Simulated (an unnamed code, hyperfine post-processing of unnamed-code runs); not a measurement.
## Where the muon stops in BaNiF4

Aim: the sites at which an implanted muon comes to rest in BaNiF4, and what a muon-spin experiment would see there. The muon is a hydrogen atom in the runs.

Calculated with the unnamed code; DFT, PBE+U, plane-wave PAW, PAW set soft_2, collinear spin, scalar-relativistic.

## 1. Starting point

It takes space group Cmc2_1 (No. 36, orthorhombic). Conventional cell: a = 4.159 Å, b = 14.492 Å, c = 5.808 Å, α = 90.00°, β = 90.00°, γ = 90.00°. Nearest to Ba lie 11 F at 2.61 to 3.29 Å. Nearest to Ni lie 6 F at 1.94 to 2.08 Å. F has 2 Ni at 2.08 Å and 3 Ba at 2.83 to 3.29 Å nearest. F has 2 Ni at 1.95 to 2.04 Å and 2 Ba at 2.86 Å nearest. F has 1 Ni at 1.94 Å and 3 Ba at 2.61 to 3.03 Å nearest. F has 1 Ni at 1.98 Å and 3 Ba at 2.65 to 2.68 Å nearest. Farther neighbours and most contacts between anions are not listed.

Coordinates:

```cif
data_structure
_symmetry_space_group_name_H-M 'Cmc2_1'
_symmetry_Int_Tables_number 36
_cell_length_a 4.1591
_cell_length_b 14.4920
_cell_length_c 5.8078
_cell_angle_alpha 90.000
_cell_angle_beta 90.000
_cell_angle_gamma 90.000
_cell_volume 350.06
loop_
_atom_site_label
_atom_site_type_symbol
_atom_site_symmetry_multiplicity
_atom_site_Wyckoff_symbol
_atom_site_fract_x
_atom_site_fract_y
_atom_site_fract_z
_atom_site_occupancy
Ba1 Ba 4 a 0.00000 0.85419 0.75583 1
Ni1 Ni 4 a 0.00000 0.58784 0.71950 1
F1 F 4 a 0.50000 0.57980 0.71470 1
F2 F 4 a 0.50000 0.97570 0.90610 1
F3 F 4 a 0.00000 0.66710 0.98930 1
F4 F 4 a 0.00000 0.69800 0.51740 1
```

The magnetic order is assumed, not searched for: a collinear antiferromagnetic pattern that fits the cell.

## 2. The host

The host is run first, to get the moments from which the muon runs start.

The input, input.yaml:

```yaml
crystal:
  lattice:
    - [-4.1591, 0.0, 0.0]
    - [0.0, 0.0, -5.8078]
    - [-2.07955, -7.246, 0.0]
  atoms:
    - { symbol: Ba, position: [0.85419, 0.74417, 0.29162] }
    - { symbol: Ba, position: [0.14581, 0.24417, 0.70838] }
    - { symbol: Ni, position: [0.58784, 0.7805, 0.82432], spin: 2.0 }
    - { symbol: Ni, position: [0.41216, 0.2805, 0.17568], spin: -2.0 }
    - { symbol: F, position: [0.0798, 0.7853, 0.8404] }
    - { symbol: F, position: [0.9202, 0.2853, 0.1596] }
    - { symbol: F, position: [0.4757, 0.5939, 0.0486] }
    - { symbol: F, position: [0.5243, 0.0939, 0.9514] }
    - { symbol: F, position: [0.6671, 0.5107, 0.6658] }
    - { symbol: F, position: [0.3329, 0.0107, 0.3342] }
    - { symbol: F, position: [0.698, 0.9826, 0.604] }
    - { symbol: F, position: [0.302, 0.4826, 0.396] }
magnetization:
  spin_polarized: true
kpoints:
  mp_grid: { grid: [3, 2, 3] }
scf:
  lower_state_search: "off"
  occupations: { method: fermi_dirac, width: 0.05 }
hamiltonian:
  xc: pbe
  hubbard: [{ species: Ni, l: d, u_eff: 6 }]
output:
  efg:
    contact_densities: true
    quadrupole_moments_barn: { Ba: 0.236, Ni: 0.162 }
  forces: true
```

Command:

```sh
$ dft run input.yaml --threads 4 --pin off --max-ram 8192MiB --backend cpu --events-out ev --progress --plain --runs-dir out
```

Numbers of over 12 decimals in the logs are rounded to 6 here.

The log of the run:

```text
[...]
Ba: output.efg is read without spin–orbit coupling, which moves field gradients at and beside such atoms by some per cent and up to a factor of two; PAW files take it under magnetization.noncollinear and magnetization.spin_orbit
Engine: dft, aarch64-unknown-linux-gnu
Pseudopotentials: kind: paw
Pseudopotential: Ba, paw, valence charge 10, recommended cutoff 420 eV (normal), Ba.paw
Pseudopotential: Ni, paw, valence charge 18, recommended cutoff 420 eV (normal), Ni.paw
Pseudopotential: F, paw, valence charge 7, recommended cutoff 420 eV (normal), F.paw
Functional definition: PBE
  parameter kappa = 0.804
  parameter beta = 0.066725
  exchange = pbe_x(kappa = kappa, mu = beta*pi^2/3)
  correlation = pbe_c(beta = beta)
Crystal: 12 atoms, lattice volume = 175.029 Å³
[...]
atom   6  F     -0.00000000    -0.00782587    -0.04676875
  atom   7  F     -0.00000000    -0.32831967     0.05965497
  atom   8  F      0.00000000     0.32831474     0.05964829
  atom   9  F      0.00000000     0.25866860     0.31459730
  atom  10  F     -0.00000000    -0.25866642     0.31459361
  atom  11  F      0.00000000     0.21661670    -0.11640830
  atom  12  F     -0.00000000    -0.21661449    -0.11640674
  max |Σ_I F_I| component: 1.23e-5 eV/Å
--- PAW observables at the nuclei: V_zz in 10²¹ V/m², potentials from the cell's mean, atoms counted from 1 ---
[...]
atom   3  Ni V_zz =    +4.070429   η = 0.4101   by run symmetry: allowed   C_q = +15.9444 MHz
            electrostatic potential = -3565.812819 V   contact ρ = 130384.318054 e/Å³   contact ρ_s (e/Å³): all electrons -2.114461, valence +3.165604
  atom   4  Ni V_zz =    +4.070437   η = 0.4101   by run symmetry: allowed   C_q = +15.9445 MHz
            electrostatic potential = -3565.813397 V   contact ρ = 130384.317915 e/Å³   contact ρ_s (e/Å³): all electrons +2.114461, valence -3.165601
[...]
Occupation matrices written to <dir>
[key lines of the parts left out:]
SCF converged after 17 iterations
Magnetization: 0.0000 μB (56.0000 up, 56.0000 down)
Free energy (F): -30055.372906 eV
Fermi energy:    7.408208 eV
```

Run time: 17 s. Hardware: 4 threads of Arm Neoverse V1, shared host; peak memory 0.71 GiB.

The magnetic ions carry 1.73 μB in their spheres.

The cell carries a net spin moment of 0.00 μB and an absolute one of 3.99 μB, so the moments cancel. The largest force, 0.41 eV/Å, shows that the atoms would still move at this level, mesh and basis.

## 3. Start at (0.657, 0.298, 0.450), cell charge +1

The muon is put into a void, 1.96 Å from the nearest atom. The cell has one electron fewer, as for a bare positive muon.

Edit input.yaml of step 2 so:

```diff
@@ -8,4 +8,4 @@
     - { symbol: Ba, position: [0.14581, 0.24417, 0.70838] }
-    - { symbol: Ni, position: [0.58784, 0.7805, 0.82432], spin: 2.0 }
-    - { symbol: Ni, position: [0.41216, 0.2805, 0.17568], spin: -2.0 }
+    - { symbol: Ni, position: [0.58784, 0.7805, 0.82432], spin: 1.7 }
+    - { symbol: Ni, position: [0.41216, 0.2805, 0.17568], spin: -1.7 }
     - { symbol: F, position: [0.0798, 0.7853, 0.8404] }
@@ -18,6 +18,8 @@
     - { symbol: F, position: [0.302, 0.4826, 0.396] }
+    - { symbol: H, position: [0.65672, 0.29756, 0.45041] }
 magnetization:
   spin_polarized: true
+total_charge: 1
 kpoints:
-  mp_grid: { grid: [3, 2, 3] }
+  mp_grid: { grid: [3, 2, 2] }
 scf:
@@ -33 +35,5 @@
   forces: true
+# [... lines on directions and stored grids left out ...]
+relax:
+  f_tol: 0.03
+  max_steps: 35
```

The log of the run:

```text
[...]
Crystal: 13 atoms, lattice volume = 175.029 Å³
Basis set: ecut = 420 eV, 3381 PW (Γ), exchange–correlation on 60×80×108 points (8 copies of the dense FFT grid, shifted against one another)
Bands: 71, of which v1, the nominal top of the filled ones, is band 56 counted from 1 (55 counted from 0)
Symmetry: 1 space group operations
[...]
k-points: 8 of 12 (time reversal used)
[...]
Starting moments: Σ|m| = 3.4 μB on 2 of 13 sites
Starting magnetic order: compensated ferrimagnet; no operation exchanges its spin sublattices
[...]
SCF iter   1: F=—  HF=-30122.875270 eV  |F-HF|=—  |Δ(HF+E_count)|=         —  Δρ=2.31e-1 (↑2.30e-1 ↓2.31e-1)  dr2=2.66e2  dr2_m=1.13e1  M=0.090 μB ∫|m|=0.241 μB  β_m=0.30  ethr=3.10e-3  ⟨swp⟩=8.6  Hψ=5467  notcnv=0  defer=87
[...]
SCF iter   5: F=—  HF=-30072.509371 eV  |F-HF|=—  |Δ(HF+E_count)|=    1.36e0  Δρ=1.11e-2 (↑1.05e-2 ↓1.11e-2)  dr2=7.63e-1  dr2_m=6.61e-2  M=0.000 μB ∫|m|=3.904 μB  β_m=0.30  ethr=2.87e-3  ⟨swp⟩=3.6  Hψ=2311  notcnv=0  defer=107
[...]
spin-set hold released at iteration 5 (site moments contracting): the magnetisation degrees of freedom join the quasi-Newton model from the next iteration; the mixer history was flushed
SCF iter   6: F=—  HF=-30073.511694 eV  |F-HF|=—  |Δ(HF+E_count)|=    1.00e0  Δρ=1.24e-2 (↑1.24e-2 ↓1.16e-2)  dr2=6.98e-1  dr2_m=1.07e-1  M=0.001 μB ∫|m|=3.961 μB  β_m=0.65  ethr=6.81e-4  ⟨swp⟩=3.0  Hψ=2234  notcnv=0  defer=112
[...]
SCF iter  15: F=-30074.771585 eV  HF=-30074.771596 eV  |F-HF|=1.12e-5  |Δ(HF+E_count)|=   3.47e-6  Δρ=3.31e-5 (↑3.30e-5 ↓3.31e-5)  dr2=2.09e-5  dr2_m=3.67e-7  M=0.000 μB ∫|m|=4.064 μB  ethr=2.01e-8  ⟨swp⟩=10.5  Hψ=9444  notcnv=0
SCF 1 converged in 15 iterations: F = -30074.771585 eV  dr2 = 2.09e-5
[...]
relax step   1: F+E_penalty+E_count = -30074.77158507 eV  Δ(F+E_penalty+E_count) = +0.000e0 eV  max|allowed force component| = 1.563e0 eV/Å  Δτ_max = 0.0000 Å  (15 SCF iters, dr2 threshold 2.25e-5 eV, accepted)
[...]
relax step   2: F+E_penalty+E_count = -30075.56967270 eV  Δ(F+E_penalty+E_count) = -7.981e-1 eV  max|allowed force component| = 1.297e0 eV/Å  Δτ_max = 0.1963 Å  (9 SCF iters, dr2 threshold 1.00e-4 eV, accepted)
[...]
relax step   5: F+E_penalty+E_count = -30076.85055905 eV  Δ(F+E_penalty+E_count) = +7.764e-1 eV  max|allowed force component| = 1.372e1 eV/Å  Δτ_max = 0.1951 Å  (8 SCF iters, dr2 threshold 1.00e-4 eV, rejected (line search))
[...]
relax step  10: F+E_penalty+E_count = -30078.61266907 eV  Δ(F+E_penalty+E_count) = -2.160e-1 eV  max|allowed force component| = 5.856e-1 eV/Å  Δτ_max = 0.1943 Å  (9 SCF iters, dr2 threshold 1.00e-4 eV, accepted)
[...]
relax step  15: F+E_penalty+E_count = -30078.87195745 eV  Δ(F+E_penalty+E_count) = -5.315e-4 eV  max|allowed force component| = 2.838e-2 eV/Å  Δτ_max = 0.0160 Å  (10 SCF iters, accepted)
NSCF: frozen V_eff on 8 k-points
[...]
SCF converged after 10 iterations
Magnetization: 0.0000 μB (56.0000 up, 56.0000 down)
Absolute magnetization: 3.9914 μB (∫|ρ↑−ρ↓|, with the PAW one-centre terms)
[...]
Per-site moments (μB) at R_I (Å): [(0.000235531, 1.063556), (-0.000202855, 1.074215), (1.739172, 0.804390), (-1.738552, 0.800998), (0.044350, 0.857964), (-0.044015, 0.855060), (0.00108276, 0.811052), (-0.00214181, 0.850823), (0.017524, 0.501029), (-0.028212, 0.800998), (0.028977, 0.804390), (-0.011343, 0.450003), (-0.000266539, 0.450003)]
Free energy (F): -30078.871957 eV
[...]
Internal energy: -30078.871957 eV  (E = F + TS)
E sigma→0 (E₀):  -30078.871957 eV
Fermi energy:    7.449387 eV
[...]
--- Forces (eV/Å), atoms counted from 1 ---
  atom   1  Ba    -0.00917829     0.02837771    -0.00883140
  atom   2  Ba     0.00522171    -0.02521641     0.01319656
  atom   3  Ni    -0.00270141    -0.02100409    -0.00133835
  atom   4  Ni     0.00067785     0.02472345     0.00535383
  atom   5  F      0.00207280     0.00766890     0.00177125
  atom   6  F      0.00017133    -0.00614842    -0.00300869
  atom   7  F      0.00083638    -0.01284940     0.01885615
  atom   8  F      0.00048564    -0.01131978    -0.01503885
  atom   9  F     -0.00313510     0.00493615    -0.00233999
  atom  10  F     -0.00609669    -0.00027645    -0.00268086
  atom  11  F      0.00577255     0.01266566    -0.00450920
  atom  12  F      0.01230356     0.00766500    -0.00490415
  atom  13  H     -0.00638081    -0.00925345     0.00337519
  max |Σ_I F_I| component: 9.85e-5 eV/Å
[...]
atom   3  Ni V_zz =    -5.587368   η = 0.1419   by run symmetry: allowed   C_q = -21.8865 MHz
[...]
atom   4  Ni V_zz =    -5.916405   η = 0.5414   by run symmetry: allowed   C_q = -23.1754 MHz
[...]
--- Band table (eV; the first three rows and the last of 16) ---
[...]
Occupation matrices written to <dir>
--- Relaxed structure (15 steps of the walk, 14 accepted, 0 SCFs on fresh bases) ---
  F+E_penalty+E_count = -30078.87195745 eV   max|allowed force component| = 2.838e-2 eV/Å
  atoms:
    - { symbol: Ba, position: [0.904897, 0.799196, 0.235304] }
    - { symbol: Ba, position: [0.121290, 0.180378, 0.715800] }
    - { symbol: Ni, position: [0.591498, 0.740466, 0.811007] }
    - { symbol: Ni, position: [0.431793, 0.280104, 0.178586] }
    - { symbol: F, position: [0.082741, 0.739452, 0.830710] }
    - { symbol: F, position: [0.936989, 0.279792, 0.163617] }
    - { symbol: F, position: [0.487203, 0.577759, 0.048813] }
    - { symbol: F, position: [0.520498, 0.051766, 0.960874] }
    - { symbol: F, position: [0.659909, 0.466982, 0.631119] }
    - { symbol: F, position: [0.337860, 0.026210, 0.352907] }
    - { symbol: F, position: [0.695089, 0.941334, 0.595372] }
    - { symbol: F, position: [0.369066, 0.510956, 0.414049] }
    - { symbol: H, position: [0.517888, 0.497506, 0.512253] }
```

Elapsed: 3 min, on 4 threads; peak memory 0.8 GiB; 12 min of CPU time.

Step by step:

```tsv
step	energy less that of the first step (eV)	largest force component (eV/Å)
1	0.0000	1.5635
2	-0.7981	1.2974
3	-1.7165	2.2689
4	-2.8554	2.4548
5	-2.0790	13.7162
6	-3.1699	1.7139
7	-3.3207	0.6903
8	-3.4476	0.6508
9	-3.6251	0.8892
10	-3.8411	0.5856
11	-4.0156	0.4108
12	-4.0775	0.2739
13	-4.0986	0.0857
14	-4.0998	0.0701
15	-4.1004	0.0284
```

Relaxation step 5 was tried and not accepted.

The atoms that moved most (Å):

```tsv
atom	dx	dy	dz	length
H13	0.449	-0.448	-1.161	1.323
Ba1	-0.094	0.408	-0.320	0.527
Ba2	0.087	-0.054	0.370	0.384
F12	-0.316	-0.131	-0.165	0.380
F9	0.102	0.251	0.254	0.372
F5	0.008	0.070	0.266	0.275
F8	-0.004	-0.069	0.245	0.254
Ni3	0.012	0.096	0.233	0.252
```

The relaxed structure:

```cif
data_structure
_symmetry_space_group_name_H-M 'P 1'
_symmetry_Int_Tables_number 1
_cell_length_a 4.1591
_cell_length_b 5.8078
_cell_length_c 7.5385
_cell_angle_alpha 90.000
_cell_angle_beta 73.987
_cell_angle_gamma 90.000
_cell_volume 175.03
loop_
_atom_site_label
_atom_site_type_symbol
_atom_site_fract_x
_atom_site_fract_y
_atom_site_fract_z
_atom_site_occupancy
Ba1 Ba 0.90490 0.79920 0.23530 1
Ba2 Ba 0.12129 0.18038 0.71580 1
Ni3 Ni 0.59150 0.74047 0.81101 1
Ni4 Ni 0.43179 0.28010 0.17859 1
F5 F 0.08274 0.73945 0.83071 1
F6 F 0.93699 0.27979 0.16362 1
F7 F 0.48720 0.57776 0.04881 1
F8 F 0.52050 0.05177 0.96087 1
F9 F 0.65991 0.46698 0.63112 1
F10 F 0.33786 0.02621 0.35291 1
F11 F 0.69509 0.94133 0.59537 1
F12 F 0.36907 0.51096 0.41405 1
H13 H 0.51789 0.49751 0.51225 1
```

Nearest to the muon at the end: F 1.09 Å, F 1.21 Å, Ba 2.66 Å, Ni 2.75 Å, F 2.80 Å, Ba 2.86 Å. Contact field -0.014 T.

Local field by direction of the up moments, on the Cartesian axes of the input's lattice (dipolar tensor of the spin density, contact field, Lorentz field 0.000 T):

```tsv
moments along	dipolar field (T)	|B| (T)	precession (MHz)
x	-0.012, 0.008, 0.009	0.029	3.9
y	0.008, -0.011, 0.023	0.035	4.7
z	0.009, 0.023, 0.023	0.026	3.5
```

The relaxation ends 315 meV an atom lower, with a largest force component of 0.028 eV/Å.

## 4. Start at (-0.222, 0.690, 0.945), cell charge +1

The muon is put 1.40 Å from its nearest atom, a rough guess at a bonding site. The cell has one electron fewer, as for a bare positive muon.

Edit input.yaml of step 3 so:

```diff
@@ -18,3 +18,3 @@
     - { symbol: F, position: [0.302, 0.4826, 0.396] }
-    - { symbol: H, position: [0.65672, 0.29756, 0.45041] }
+    - { symbol: H, position: [-0.22225, 0.6896, 0.9445] }
 magnetization:
```

The log of the run:

```text
[...]
Crystal: 13 atoms, lattice volume = 175.029 Å³
Basis set: ecut = 420 eV, 3381 PW (Γ), exchange–correlation on 60×80×108 points (8 copies of the dense FFT grid, shifted against one another)
Bands: 71, of which v1, the nominal top of the filled ones, is band 56 counted from 1 (55 counted from 0)
[... 1 set-up line as in the run before ...]
[...]
k-points: 8 of 12 (time reversal used)
[...]
Starting moments: Σ|m| = 3.4 μB on 2 of 13 sites
[...]
SCF iter   1: F=—  HF=-30124.330418 eV  |F-HF|=—  |Δ(HF+E_count)|=         —  Δρ=2.32e-1 (↑2.32e-1 ↓2.29e-1)  dr2=2.72e2  dr2_m=1.12e1  M=-0.247 μB ∫|m|=0.355 μB  β_m=0.30  ethr=3.10e-3  ⟨swp⟩=8.8  Hψ=5494  notcnv=0  defer=101
[...]
--- Band table (eV; the first three rows and the last of 16) ---
[...]
Occupation matrices written to <dir>
--- Relaxed structure (8 steps of the walk, 7 accepted, 0 SCFs on fresh bases) ---
  F+E_penalty+E_count = -30078.06187055 eV   max|allowed force component| = 2.398e-2 eV/Å
  atoms:
    - { symbol: Ba, position: [0.850729, 0.745614, 0.317463] }
    - { symbol: Ba, position: [0.133604, 0.258105, 0.694832] }
    - { symbol: Ni, position: [0.544782, 0.803475, 0.808521] }
    - { symbol: Ni, position: [0.418592, 0.269088, 0.177833] }
    - { symbol: F, position: [0.043539, 0.743505, 0.864329] }
    - { symbol: F, position: [0.937046, 0.304401, 0.146922] }
    - { symbol: F, position: [0.550450, 0.596932, 0.032728] }
    - { symbol: F, position: [0.517345, 0.093803, 0.943482] }
    - { symbol: F, position: [0.653011, 0.531412, 0.656489] }
    - { symbol: F, position: [0.328956, 0.00650475, 0.344835] }
    - { symbol: F, position: [0.678010, 1.007729, 0.599516] }
    - { symbol: F, position: [0.308247, 0.485078, 0.389276] }
    - { symbol: H, position: [-0.186561, 0.638295, 0.968276] }
[key lines of the parts left out:]
SCF converged after 11 iterations
Magnetization: 0.0000 μB (56.0000 up, 56.0000 down)
Free energy (F): -30078.061871 eV
Fermi energy:    7.256851 eV
```

Run time: 1.8 min. Hardware: 4 threads; peak memory 0.8 GiB; 6.9 min of CPU time.

Step by step:

```tsv
step	energy less that of the first step (eV)	largest force component (eV/Å)
1	0.0000	3.6570
2	-0.9056	2.1839
3	-2.0026	0.9800
4	-2.1892	0.4122
5	-2.1574	0.5311
6	-2.2302	0.1120
7	-2.2348	0.0467
8	-2.2358	0.0240
```

Relaxation step 5 was tried and not accepted.

The atoms that moved most (Å):

```tsv
atom	dx	dy	dz	length
H13	-0.198	-0.172	0.298	0.397
F5	0.101	-0.173	0.243	0.315
F7	-0.278	0.115	-0.018	0.301
Ni3	0.212	0.114	-0.133	0.275
Ba1	-0.039	-0.187	-0.008	0.192
F11	0.092	0.032	-0.146	0.176
F9	0.078	0.067	-0.120	0.158
F6	-0.044	0.092	-0.111	0.151
```

The relaxed structure:

```cif
data_structure
_symmetry_space_group_name_H-M 'P 1'
_symmetry_Int_Tables_number 1
_cell_length_a 4.1591
_cell_length_b 5.8078
_cell_length_c 7.5385
_cell_angle_alpha 90.000
_cell_angle_beta 73.987
_cell_angle_gamma 90.000
_cell_volume 175.03
loop_
_atom_site_label
_atom_site_type_symbol
_atom_site_fract_x
_atom_site_fract_y
_atom_site_fract_z
_atom_site_occupancy
Ba1 Ba 0.85073 0.74561 0.31746 1
Ba2 Ba 0.13360 0.25810 0.69483 1
Ni3 Ni 0.54478 0.80347 0.80852 1
Ni4 Ni 0.41859 0.26909 0.17783 1
F5 F 0.04354 0.74351 0.86433 1
F6 F 0.93705 0.30440 0.14692 1
F7 F 0.55045 0.59693 0.03273 1
F8 F 0.51734 0.09380 0.94348 1
F9 F 0.65301 0.53141 0.65649 1
F10 F 0.32896 0.00650 0.34483 1
F11 F 0.67801 0.00773 0.59952 1
F12 F 0.30825 0.48508 0.38928 1
H13 H 0.81344 0.63829 0.96828 1
```

Nearest to the muon at the end: F 1.09 Å, F 1.22 Å, Ni 2.09 Å, F 2.49 Å, F 2.69 Å, Ba 2.75 Å. Contact field 0.025 T.

Local field by direction of the up moments, on the Cartesian axes of the input's lattice (dipolar tensor of the spin density, contact field, Lorentz field 0.000 T):

```tsv
moments along	dipolar field (T)	|B| (T)	precession (MHz)
x	0.187, 0.166, -0.145	0.305	41.4
y	0.166, -0.011, -0.109	0.199	27.0
z	-0.145, -0.109, -0.176	0.237	32.1
```

The relaxation ends 172 meV an atom lower, with a largest force component of 0.024 eV/Å.

## 5. The sites together

```tsv
start	cell charge	energy above the lowest of this charge (eV)	nearest atoms (Å)	contact field (T)	precession, moments along x, y, z (MHz)
1	+1	0.00	F 1.09, F 1.21	-0.014	3.9, 4.7, 3.5
2	+1	0.81	F 1.09, F 1.22	0.025	41.4, 27.0, 32.1
```

## 6. Summary of results

```
lowest site found : F 1.09, F 1.21 Å; precession 3.9, 4.7, 3.5 MHz for moments along x, y, z
```

In words: The positive muon sits between two fluorines, the F–μ–F state. With the assumed pattern its spin would precess in zero field at 4, 5 or 4 MHz for moments along x, y or z. The field hangs on the pattern, which need not be the crystal's real order. Only a few starting points were tried, so a lower site may exist. The muon is held at rest: its zero-point motion, several tenths of an eV, can reorder sites and changes contact couplings. A charged cell sits in a uniform background, and the muon's images lie only 4.2 Å apart, which can shift site energies by tenths of an eV.

[Logs are printed without paths, hosts, clocks, repeated set-up lines and the standing remarks that a program may print on its own settings, such as how far it seeks lower states.]

[Hosts, paths, dates, database ids (printed as entryN), source tags and the programs' standing remarks are cut or masked in the printed files.]
